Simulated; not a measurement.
## Mg2Ge (Fm-3m): energy less the reference against volume, fitted and tested on a withheld row

The database entry behind the starting cell differs from later determinations by our own check (0.1 to 0.3 % short, probably kX units), so it need not match the best structure at ambient conditions.

System: Mg2Ge (Fm-3m), 2 Mg and 1 Ge in the cell. From the study “Mg2Ge (Fm-3m): zone-centre modes under pressure”.

Method: DFT PBEsol, scalar-relativistic, plane waves, PAW; PAW set soft_1. Settings shared by all rows: cutoff 420 eV, Gaussian occupations, smearing width 0.01 eV. The PAW files were made for PBE; the program adapts parts of them to the functional of the run, but their partial waves stay those of PBE, an approximation that was not tested in this session. Only the zone centre was solved, so an instability at another wavevector cannot show here.

Each row is one cell with its response, relaxed at fixed volume as far as symmetry leaves anything free; energies are extrapolated to zero smearing, and E0 is that at rest; shape and atoms are relaxed in each cell where symmetry leaves them free; all runs use 12×12×12 k points and Gaussian smearing of 0.01 eV.

Computed values, one withheld:

```tsv
volume (Å³/atom)	energy less the reference (meV/atom)
19.33	42.18
19.76	26.04
20.189	14.14
20.619	6.07
21.048	1.47
21.263	?
21.478	0.00
21.907	1.35
22.337	5.24
22.766	11.43
```

Q: Fit the rows given and predict the energy less the reference at volume = 21.263 Å³/atom.

**Law.** Energy against volume follows the Birch–Murnaghan form, which is a polynomial in the Eulerian strain: third order, a cubic in t = (V/21.263)^(−2/3) − 1. In symbols, E = c0 + c1 t + c2 t² + c3 t³, with energy less the reference in meV/atom.

**Fit.** Least squares on 9 rows gives c0 = 0.36675, c1 = 108.828, c2 = 8041.72 and c3 = 256.076.

```tsv
volume (Å³/atom)	t	computed	fit	computed − fit
19.33	0.065602	42.18	42.187	-0.007
19.76	0.050086	26.04	26.024	0.016
20.189	0.035158	14.14	14.144	-0.004
20.619	0.020715	6.07	6.074	-0.004
21.048	0.0067983	1.47	1.478	-0.008
21.478	-0.0066847	0.00	-0.001	0.001
21.907	-0.019695	1.35	1.341	0.009
22.337	-0.032317	5.24	5.240	0.000
22.766	-0.044512	11.43	11.433	-0.003
```

The slope vanishes at t = -0.006769, so the minimum lies at V = 21.263 × (1 + t)^(−3/2) = 21.48 Å³/atom. There B = V d²E/dV² = (4/9)(1 + t)² (d²E/dt²) / V = 52.6 GPa.

**Prediction.** At volume = 21.263 Å³/atom, t = 0, so the law predicts 0.367 meV/atom. The computed value is 0.37 meV/atom, within one unit of its last digit of the prediction. The row lies between fitted rows, so this is an interpolation. The miss is of the size of the rounding of the printed values.

Measured cost of this study's runs, whether or not they are used above (PBEsol, Mg2Ge, 3 atoms, cutoff 420 eV), all on 4 threads of Arm Neoverse V1, shared host:

| run | k-mesh | runs | wall time |
| --- | --- | --- | --- |
| cell relaxation | 10×10×10 | 1 | 4 s |
| cell relaxation | 12×12×12 | 1 | 3.9 s |
| DFPT phonons | 12×12×12 | 10 | 14 to 17 s each |
| SCF | 12×12×12 | 9 | 1.3 to 1.9 s each |

[Logs are printed without paths, hosts, clocks, repeated set-up lines and the standing remarks that a program may print on its own settings, such as how far it seeks lower states.]

[Hosts, paths, dates, database ids (printed as entryN), source tags and the programs' standing remarks are cut or masked in the printed files.]
